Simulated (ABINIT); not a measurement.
# GeS (Pnma): modes at Γ and the response to a field, part 2 of 2

Which modes does GeS (Pnma) have at the zone centre?

ABINIT 10.8.3; DFT LDA, scalar-relativistic, plane waves, HGH norm-conserving pseudopotentials.

So far. Step 3 (Relaxation): The volume changes by -7.7 % in this run and stands -7.7 % from the first cell. Step 4 (Self-consistent run for the response): The cell stands at -0.81 GPa: the relaxation ran with a smoothed and higher cutoff and on another k mesh. The relaxed cell has a, b, c = 10.196, 3.625, 4.104 Å (conventional setting).

## 6. Zone-centre response

The derivative of the wavefunctions by k comes first, since the response to a field is built on it; then the field and the displacements that symmetry doesn't supply are solved at q = 0.

It reads the wavefunctions written in step 4.

Contents of dfpt_gamma.abi:

```
ndtset 2

# common to the responses
getwfk_filepath "gso_WFK"
kptopt 2
nqpt 1
qpt 0.0 0.0 0.0
asr 0
chneut 0

# d/dk
rfelfd1 2
rfdir1 1 1 1
iscf1 -3
tolwfr1 1.0d-20

# displacements, field
rfphon2 1
rfatpol2 1 8
rfdir2 1 1 1
rfelfd2 3
getddk2 1
tolvrs2 1.0d-10
prtwf2 0

# basis, mesh and filling
ecut 24.0
ixc 7
ngkpt 2 8 6
nshiftk 1
shiftk 0.5 0.5 0.5
istwfk *1
occopt 1
nband 20
nstep 100
diemac 9.0
prtebands 0
prtgsr 0
useylm 1

# cell and atoms
acell 3*1.0 Angstrom
rprim 
    10.19602273 0.0 0.0
    0.0 3.625425609 0.0
    0.0 0.0 4.10422963
ntypat 2
znucl 32 16
natom 8
typat 1 1 1 1 2 2 2 2
xred 
    0.1196403445 0.25 0.1180797724
    0.3803596555 0.75 0.6180797724
    0.6196403445 0.25 0.3819202276
    0.8803596555 0.75 0.8819202276
    0.8521140283 0.25 0.4978855108
    0.6478859717 0.75 -0.0021144892
    0.3521140283 0.25 1.0021144892
    0.1478859717 0.75 0.5021144892
pp_dirpath "./pseudo"
pseudos "Ge.hgh, S.hgh"
```

Launch:

```bash
OMP_NUM_THREADS=1 mpirun -n 16 abinit dfpt_gamma.abi > dfpt_gamma.log
```

Numbers of over 12 decimals in the logs are rounded to 6 here.

dfpt_gamma.abo, the main output file:

```text
[banners, grids, parts of the stress and lines that vanish by symmetry left out]
- input  file    -> dfpt_gamma.abi
- output file    -> dfpt_gamma.abo
- root for input  files -> dfpt_gammai
[...]
DATASET    1 : space group Pn m a (# 62); Bravais oP (primitive ortho.)
[...]
nfft =      103680          nkpt =          48
[...]
DATASET    2 : space group Pn m a (# 62); Bravais oP (primitive ortho.)
[...]
nfft =      103680          nkpt =          48
[...]
== DATASET  1 ==================================================================
[...]
cutoff_energies: {ecut:  24.0, pawecutdg:  -1.0, }
[...]
Exchange-correlation functional for the present dataset will be:
  LDA: Perdew-Wang 92 LSD fit to Ceperley-Alder data - ixc=7
[...]
- 16.00000   6.00000     10605                znucl, zion, pspdat
[...]
Perturbation : derivative vs k along direction   1
[...]
-ETOT  1  -3.913166     -3.913E+00 1.789E-02 0.000E+00
 ETOT  2  -3.931914     -1.875E-02 4.908E-04 0.000E+00
 ETOT  3  -3.932250     -3.356E-04 3.241E-05 0.000E+00
 ETOT  4  -3.932262     -1.236E-05 1.656E-06 0.000E+00
 ETOT  5  -3.932263     -6.276E-07 1.515E-07 0.000E+00
[...]
At SCF step   17   max residual=  9.99E-21 < tolwfr=  1.00E-20 =>converged.
[...]
Perturbation : derivative vs k along direction   2
[...]
-ETOT  1  -32.654152173514     -3.265E+01 1.519E-01 0.000E+00
[...]
At SCF step   17   max residual=  9.90E-21 < tolwfr=  1.00E-20 =>converged.
[...]
Perturbation : derivative vs k along direction   3
[...]
-ETOT  1  -25.381214727832     -2.538E+01 2.009E-01 0.000E+00
[...]
At SCF step   18   max residual=  9.96E-21 < tolwfr=  1.00E-20 =>converged.
[...]
1        1       2.0619539009    0.0000000000
     1        2       0.0000000000    0.0000000000
     1        3       0.0000000000    0.0000000000
     2        1       0.0000000000    0.0000000000
     2        2       2.4948366019    0.0000000000
     2        3       0.0000000000    0.0000000000
     3        1       0.0000000000    0.0000000000
     3        2       0.0000000000    0.0000000000
     3        3       2.3428059303    0.0000000000
[...]
== DATASET  2 ==================================================================
[...]
cutoff_energies: {ecut:  24.0, pawecutdg:  -1.0, }
[...]
Exchange-correlation functional for the present dataset will be:
  LDA: Perdew-Wang 92 LSD fit to Ceperley-Alder data - ixc=7
[...]
Perturbation : displacement of atom   1   along direction   1
[...]
-ETOT  1   3953.4054989523      3.154E+03 5.206E+00 4.898E+07
[...]
At SCF step   16       vres2   =  6.50E-11 < tolvrs=  1.00E-10 =>converged.
[...]
Perturbation : displacement of atom   1   along direction   2
[...]
-ETOT  1   12.301705793921     -6.906E+01 1.315E-01 2.221E+04
[...]
At SCF step   10       vres2   =  2.94E-11 < tolvrs=  1.00E-10 =>converged.
[...]
Perturbation : displacement of atom   1   along direction   3
[...]
-ETOT  1   28.779150602975     -8.033E+01 4.639E-01 6.802E+04
[...]
At SCF step   14       vres2   =  2.95E-11 < tolvrs=  1.00E-10 =>converged.
[...]
Perturbation : displacement of atom   5   along direction   1
[...]
-ETOT  1   14117.457018269      1.139E+04 2.256E+01 1.677E+08
[...]
At SCF step   16       vres2   =  2.77E-11 < tolvrs=  1.00E-10 =>converged.
[...]
Perturbation : displacement of atom   5   along direction   2
[...]
-ETOT  1   114.99305678637     -1.844E+02 7.224E-01 1.946E+05
[...]
Perturbation : displacement of atom   5   along direction   3
[...]
-ETOT  1   216.08958854379     -1.804E+02 2.220E+00 4.680E+05
[...]
Perturbation : homogeneous electric field along direction   1
[...]
-ETOT  1  -83.633765864433     -8.363E+01 1.527E+00 3.527E+04
[...]
Perturbation : homogeneous electric field along direction   2
[...]
-ETOT  1  -1089.2517324647     -1.089E+03 2.065E+01 4.223E+04
[...]
At SCF step   10       vres2   =  2.62E-11 < tolvrs=  1.00E-10 =>converged.
[...]
Perturbation : homogeneous electric field along direction   3
[...]
-ETOT  1  -667.60008366410     -6.676E+02 1.747E+01 4.933E+05
[...]
ETOT 12  -768.39838138238      9.095E-13 5.173E-14 2.662E-10
 ETOT 13  -768.39838138238      7.503E-12 2.524E-15 2.278E-12
 At SCF step   13       vres2   =  2.28E-12 < tolvrs=  1.00E-10 =>converged.
[...]
Dielectric tensor, in cartesian coordinates,
[...]
1   10   1   10        12.1985061010        -0.0000000000
   1   10   2   10        -0.0000000000        -0.0000000000
   1   10   3   10        -0.0000000000        -0.0000000000
   2   10   1   10        -0.0000000000        -0.0000000000
   2   10   2   10        17.5405996854        -0.0000000000
   2   10   3   10        -0.0000000000        -0.0000000000
   3   10   1   10        -0.0000000000        -0.0000000000
   3   10   2   10        -0.0000000000        -0.0000000000
   3   10   3   10        15.3707541442        -0.0000000000
  Effective charges, in cartesian coordinates,
[...]
1    1   1   10         3.4054805979         0.0000000000
   2    1   1   10         0.0000000000         0.0000000000
   3    1   1   10        -0.0778774964         0.0000000000
   1    2   1   10         3.4054805979         0.0000000000
   2    2   1   10         0.0000000000         0.0000000000
[...]
Effective charges, in cartesian coordinates,
[...]
2   10   1    8         0.0000000000         0.0000000000
   3   10   1    8        -0.7725544333         0.0000000000
   1   10   2    8         0.0000000000         0.0000000000
   2   10   2    8        -3.6516707651         0.0000000000
   3   10   2    8         0.0000000000         0.0000000000
   1   10   3    8        -0.3624571169         0.0000000000
   2   10   3    8         0.0000000000         0.0000000000
   3   10   3    8        -2.8383528805         0.0000000000
  Phonon wavevector (reduced coordinates) :  0.00000  0.00000  0.00000
 Phonon energies in Hartree :
[...]
Phonon frequencies in cm-1    :
- -2.437957E+00  2.229658E+00  2.408424E+00  5.386039E+01  5.521158E+01
-  8.073862E+01  8.597139E+01  9.094611E+01  1.022000E+02  1.071957E+02
-  1.173079E+02  1.277424E+02  2.001533E+02  2.122168E+02  2.224587E+02
-  2.354772E+02  2.392653E+02  2.436020E+02  2.494080E+02  2.604741E+02
-  2.732092E+02  2.796253E+02  2.820576E+02  3.136107E+02
  Phonon at Gamma, with non-analyticity in the
[...]
Phonon energies in Hartree :
[...]
Phonon frequencies in cm-1    :
-  2.229658E+00  2.408424E+00  1.105335E+01  5.386039E+01  5.521158E+01
-  8.073862E+01  8.597139E+01  9.094611E+01  1.045363E+02  1.071957E+02
-  1.173079E+02  1.277424E+02  2.001533E+02  2.122168E+02  2.354772E+02
-  2.392653E+02  2.436020E+02  2.494080E+02  2.604741E+02  2.732092E+02
-  2.753262E+02  2.820576E+02  3.109198E+02  3.136107E+02
  Phonon at Gamma, with non-analyticity in the
[...]
Phonon energies in Hartree :
[...]
Phonon frequencies in cm-1    :
- -2.437957E+00  2.241967E+00  2.408424E+00  5.386039E+01  5.521158E+01
-  8.073862E+01  8.597139E+01  9.094611E+01  1.022000E+02  1.071957E+02
-  1.173079E+02  1.277424E+02  2.122168E+02  2.224587E+02  2.354772E+02
-  2.392653E+02  2.436020E+02  2.494080E+02  2.604741E+02  2.732092E+02
-  2.796253E+02  2.820576E+02  2.903377E+02  3.136107E+02
  Phonon at Gamma, with non-analyticity in the
[...]
Phonon energies in Hartree :
[...]
Phonon frequencies in cm-1    :
- -2.437957E+00  2.229658E+00  2.435931E+00  5.386039E+01  5.521158E+01
-  8.073862E+01  8.597139E+01  9.094611E+01  1.022000E+02  1.071957E+02
-  1.224787E+02  1.277424E+02  2.001533E+02  2.122168E+02  2.224587E+02
-  2.386860E+02  2.392653E+02  2.436020E+02  2.494080E+02  2.732092E+02
-  2.796253E+02  2.820576E+02  3.127403E+02  3.136107E+02
[...]
fcart2     0.0000000000E+00  0.0000000000E+00  0.0000000000E+00
           strten2     0.0000000000E+00  0.0000000000E+00  0.0000000000E+00
================================================================================
```

Run time: 2.8 min. Hardware: 16 MPI ranks of Arm Neoverse V1, shared host; 45 min of CPU time.

Numbers from this step:

| Item | Value |
| --- | --- |
| miss of the charge sum rule | 2.005 e |
| largest acoustic frequency at the zone centre before the sum rule | -2.44 cm⁻¹ |
| highest optical zone-centre mode (no LO-TO term) | 313.6 cm⁻¹ |
| lowest optical zone-centre mode | 53.86 cm⁻¹ |
| mean high-frequency dielectric constant | 15.04 |
| largest Born charge in size (third of the trace) | 3.299 e |

Born charge (rows field, columns displacement), before the sum rule (e), principal values of the symmetric part by kind of site:

```csv
atom,atoms with these values,low,middle,high,mean
Ge1,4,2.68,3.58,3.64,3.30
S5,4,-3.65,-3.44,-2.30,-3.13
```

In full for Ge1:

```
 3.41  0.00 -0.08
 0.00  3.64  0.00
-0.64  0.00  2.85
```

High-frequency dielectric tensor:

```
12.20  0.00  0.00
 0.00 17.54  0.00
 0.00  0.00 15.37
```

The acoustic modes at Γ come out as far as 2.4 cm⁻¹ from zero, where they should vanish, a small numerical error; the Born charges miss their sum rule by 2.0 e, too much: mesh or cutoff is short for the field response.

## 7. Zone-centre analysis

anaddb reads the merged derivatives, imposes the acoustic sum rule and charge neutrality, and adds the LO-TO term along chosen directions.

Contents of anaddb.abi:

```
ddb_filepath "gamma_DDB"
output_file "anaddb.abo"
outdata_prefix "anaddb"
asr 1
chneut 1
enunit 2
eivec 1
nph1l 1
qph1l 0.0 0.0 0.0 1.0
dieflag 1
nph2l 3
qph2l 
    1.0 0.0 0.0 0.0
    0.0 0.0 1.0 0.0
    1.0 1.0 1.0 0.0
```

Contents of mrgddb.in:

```
gamma_DDB
merged
2
dfpt_gammao_DS2_DDB
gso_DDB
```

Launch:

```bash
mrgddb < mrgddb.in > mrgddb.log
OMP_NUM_THREADS=1 anaddb anaddb.abi > anaddb.log
```

anaddb.abo, the main output file:

```text
[banners, grids, parts of the stress and lines that vanish by symmetry left out]
-outvars_anaddb: echo values of input variables ----------------------

 Flags :
[...]
Dielectric Tensor and Effective Charges
[...]
Effective charge tensors after
[...]
Phonon wavevector (reduced coordinates) :  0.00000  0.00000  0.00000
 Phonon energies in Hartree :
[...]
Phonon energies in meV     :
-  0.000000E+00  0.000000E+00  0.000000E+00  6.672872E+00  6.840799E+00
-  1.001393E+01  1.065795E+01  1.127498E+01  1.266942E+01  1.329064E+01
-  1.454552E+01  1.583651E+01  2.481231E+01  2.630794E+01  2.758481E+01
-  2.919580E+01  2.966129E+01  3.020323E+01  3.091891E+01  3.229535E+01
-  3.387434E+01  3.466585E+01  3.496846E+01  3.888459E+01
 Phonon frequencies in cm-1    :
-  0.000000E+00  0.000000E+00  0.000000E+00  5.382034E+01  5.517476E+01
-  8.076781E+01  8.596214E+01  9.093886E+01  1.021858E+02  1.071962E+02
-  1.173175E+02  1.277300E+02  2.001248E+02  2.121878E+02  2.224865E+02
-  2.354800E+02  2.392344E+02  2.436055E+02  2.493778E+02  2.604796E+02
-  2.732150E+02  2.795989E+02  2.820397E+02  3.136254E+02
 Phonon frequencies in Thz     :
-  0.000000E+00  0.000000E+00  0.000000E+00  1.613493E+00  1.654098E+00
-  2.421358E+00  2.577080E+00  2.726278E+00  3.063452E+00  3.213661E+00
-  3.517091E+00  3.829250E+00  5.999591E+00  6.361231E+00  6.669977E+00
-  7.059513E+00  7.172067E+00  7.303109E+00  7.476159E+00  7.808981E+00
-  8.190780E+00  8.382165E+00  8.455336E+00  9.402251E+00
 Phonon energies in Kelvin  :
-  0.000000E+00  0.000000E+00  0.000000E+00  7.743547E+01  7.938417E+01
-  1.162069E+02  1.236803E+02  1.308407E+02  1.470225E+02  1.542314E+02
[...]
-  3.930954E+02  4.022805E+02  4.057921E+02  4.512369E+02
[...]
-  1  0.00000000E+00  0.00000000E+00  1.14463309E-03
-     0.00000000E+00  0.00000000E+00  0.00000000E+00
-  2  0.00000000E+00  0.00000000E+00  1.14463309E-03
-     0.00000000E+00  0.00000000E+00  0.00000000E+00
-  3  0.00000000E+00  0.00000000E+00  1.14463309E-03
-     0.00000000E+00  0.00000000E+00  0.00000000E+00
-  4  0.00000000E+00  0.00000000E+00  1.14463309E-03
-     0.00000000E+00  0.00000000E+00  0.00000000E+00
-  5  0.00000000E+00  0.00000000E+00  1.14463392E-03
-     0.00000000E+00  0.00000000E+00  0.00000000E+00
-  6  0.00000000E+00  0.00000000E+00  1.14463392E-03
-     0.00000000E+00  0.00000000E+00  0.00000000E+00
-  7  0.00000000E+00  0.00000000E+00  1.14463392E-03
-     0.00000000E+00  0.00000000E+00  0.00000000E+00
-  8  0.00000000E+00  0.00000000E+00  1.14463392E-03
-     0.00000000E+00  0.00000000E+00  0.00000000E+00
[...]
-  1  0.00000000E+00 -1.14463336E-03  0.00000000E+00
-     0.00000000E+00  0.00000000E+00  0.00000000E+00
-  2  0.00000000E+00 -1.14463336E-03  0.00000000E+00
-     0.00000000E+00  0.00000000E+00  0.00000000E+00
[...]
-     0.00000000E+00  0.00000000E+00  0.00000000E+00
[...]
-     0.00000000E+00  0.00000000E+00  0.00000000E+00
[...]
-     0.00000000E+00  0.00000000E+00  0.00000000E+00
[...]
-     0.00000000E+00  0.00000000E+00  0.00000000E+00
[...]
-   1     Real    0.0000E+00  0.0000E+00  0.0000E+00  0.0000E+00  0.0000E+00  0.0000E+00  0.0000E+00
[...]
-   2     Real    0.0000E+00  0.0000E+00  0.0000E+00  0.0000E+00  0.0000E+00  0.0000E+00  0.0000E+00
[...]
-   3     Real    0.0000E+00  0.0000E+00  0.0000E+00  0.0000E+00  0.0000E+00  0.0000E+00  0.0000E+00
[...]
Phonon at Gamma, with non-analyticity in the
[...]
Phonon energies in Hartree :
[...]
Phonon energies in meV     :
[...]
Phonon frequencies in cm-1    :
[...]
Phonon frequencies in Thz     :
[...]
Phonon energies in Kelvin  :
[...]
Phonon at Gamma, with non-analyticity in the
[...]
Phonon energies in Hartree :
[...]
Phonon energies in meV     :
[...]
Phonon frequencies in cm-1    :
[...]
Phonon frequencies in Thz     :
[...]
Phonon energies in Kelvin  :
[...]
-  1.762473E+02  1.837750E+02  2.879349E+02  3.052910E+02  3.201084E+02
-  3.434537E+02  3.442049E+02  3.504940E+02  3.587990E+02  3.930954E+02
[...]
-  2  1.14463322E-03  0.00000000E+00  0.00000000E+00
-     0.00000000E+00  0.00000000E+00  0.00000000E+00
-  3  1.14463322E-03  0.00000000E+00  0.00000000E+00
-     0.00000000E+00  0.00000000E+00  0.00000000E+00
-  4  1.14463322E-03  0.00000000E+00  0.00000000E+00
-     0.00000000E+00  0.00000000E+00  0.00000000E+00
-  5  1.14463362E-03  0.00000000E+00  0.00000000E+00
-     0.00000000E+00  0.00000000E+00  0.00000000E+00
-  6  1.14463362E-03  0.00000000E+00  0.00000000E+00
-     0.00000000E+00  0.00000000E+00  0.00000000E+00
-  7  1.14463362E-03  0.00000000E+00  0.00000000E+00
-     0.00000000E+00  0.00000000E+00  0.00000000E+00
[...]
Phonon at Gamma, with non-analyticity in the
[...]
Phonon energies in Hartree :
[...]
Phonon energies in meV     :
-  0.000000E+00  0.000000E+00  0.000000E+00  6.672872E+00  6.840799E+00
-  1.001393E+01  1.065795E+01  1.127498E+01  1.274434E+01  1.329064E+01
-  1.471299E+01  1.583651E+01  2.613109E+01  2.630794E+01  2.896135E+01
-  2.966129E+01  3.020323E+01  3.056604E+01  3.091891E+01  3.387434E+01
[...]
Phonon frequencies in cm-1    :
[...]
Phonon frequencies in Thz     :
[...]
Phonon energies in Kelvin  :
[...]
-  1.707372E+02  1.837750E+02  3.032387E+02  3.052910E+02  3.360826E+02
-  3.442049E+02  3.504940E+02  3.547042E+02  3.587990E+02  3.930954E+02
[...]
-  7  1.14463350E-03  0.00000000E+00  2.31236066E-07
-     0.00000000E+00  0.00000000E+00  0.00000000E+00
-  8  1.14463353E-03  0.00000000E+00  2.37553653E-07
-     0.00000000E+00  0.00000000E+00  0.00000000E+00
[...]
Direction                     Dielectric constant
[...]
0.00000   0.00000   1.00000     24.83844672
   1.00000   1.00000   1.00000     28.86377804
-
```

It took 0.51 s on 1 thread.

Read from the output:

| Property | Result |
| --- | --- |
| lowest optical zone-centre mode | 53.82 cm⁻¹ |
| mean static dielectric constant | 28.86 |
| highest mode moved by the LO-TO term | 315 cm⁻¹ |

No LO-TO term; unit eigenvectors of the mass-weighted matrix, from anaddb's displacements. Modes at Γ, with each element's share of the kinetic energy:

```csv
mode,frequency (cm⁻¹),Ge %,S %
1,0.0,69,31
2,0.0,69,31
3,0.0,69,31
4,53.8,77,23
5,55.2,75,25
6,80.8,75,25
7,86.0,90,10
8,90.9,91,9
9,102.2,82,18
10,107.2,77,23
11,117.3,78,22
12,127.7,82,18
13,200.1,31,69
14,212.2,25,75
15,222.5,30,70
16,235.5,34,66
17,239.2,10,90
18,243.6,33,67
19,249.4,9,91
20,260.5,19,81
21,273.2,13,87
22,279.6,18,82
23,282.0,18,82
24,313.6,25,75
```

Displacements in mode 4 (53.8 cm⁻¹), the largest set to 1:
```
Ge1  0.23  0.00 -1.00
Ge2 -0.23  0.00 -1.00
Ge3  0.23  0.00  1.00
Ge4 -0.23  0.00  1.00
S5   0.03  0.00  0.85
S6  -0.03  0.00  0.85
S7   0.03  0.00 -0.85
S8  -0.03  0.00 -0.85
```

Displacements in mode 12 (127.7 cm⁻¹), the largest set to 1:
```
Ge1  0.09  0.00  1.00
Ge2  0.09  0.00 -1.00
Ge3 -0.09  0.00  1.00
Ge4 -0.09  0.00 -1.00
S5  -0.13  0.00 -0.71
S6  -0.13  0.00  0.71
S7   0.13  0.00 -0.71
S8   0.13  0.00  0.71
```

Static dielectric tensor (ions relaxed, fixed cell):

```
24.87  0.00  0.00
 0.00 36.88  0.00
 0.00  0.00 24.84
```

Before neutrality was imposed the Born charges missed it by 2.0 e, so ε₀, the LO modes and the intensities above are not converged in mesh or cutoff.

## 8. Results

| Property | Result |
| --- | --- |
| space group after relaxation | Pnma |
| volume per atom | 19.0 Å³ |
| highest optical zone-centre mode (no LO-TO term) | 313.6 cm⁻¹ |
| lowest optical zone-centre mode | 53.8 cm⁻¹ |
| highest mode moved by the LO-TO term (probably not converged in the k mesh) | 315 cm⁻¹ |
| mean high-frequency dielectric constant (probably not converged in the k mesh) | 15.0 |
| largest Born charge in size (third of the trace) (probably not converged in the k mesh) | 3.30 e |
| mean static dielectric constant (probably not converged in the k mesh) | 28.9 |
| imaginary optical modes at the zone centre (no q mesh in this session) | none |

What this shows: At the LDA level the optical modes of GeS (Pnma) at the zone centre (no LO-TO term) run from 54 to 314 cm⁻¹. The base run prints -0.81 GPa, mostly the error of a finite basis; the relaxation, with a smoothed and higher cutoff, had brought the cell to rest. Along the directions run, the highest mode that the macroscopic field moves lies at 315 cm⁻¹. Lattice motion raises the mean dielectric constant from 15.04 to 28.86. The Born charges miss their sum rule by 2.0 e, a sign that the k mesh or the cutoff is short for the field response. ε∞, the Born charges and what follows from them are probably not converged in the k mesh. These are harmonic frequencies at zero temperature: anharmonic shifts and linewidths and thermal expansion are left out. The HGH files keep few electrons and have no core correction, which is cheap but rough for Ge. The relaxed cell is 8 % smaller in volume than the measured one, and all results belong to that cell.

[Host names and launcher messages were left out of these logs when they were recorded.]

[Logs are printed without paths, hosts, clocks, repeated set-up lines and the standing remarks that a program may print on its own settings, such as how far it seeks lower states.]

[Hosts, paths, dates, database ids (printed as entryN), source tags and the programs' standing remarks are cut or masked in the printed files.]
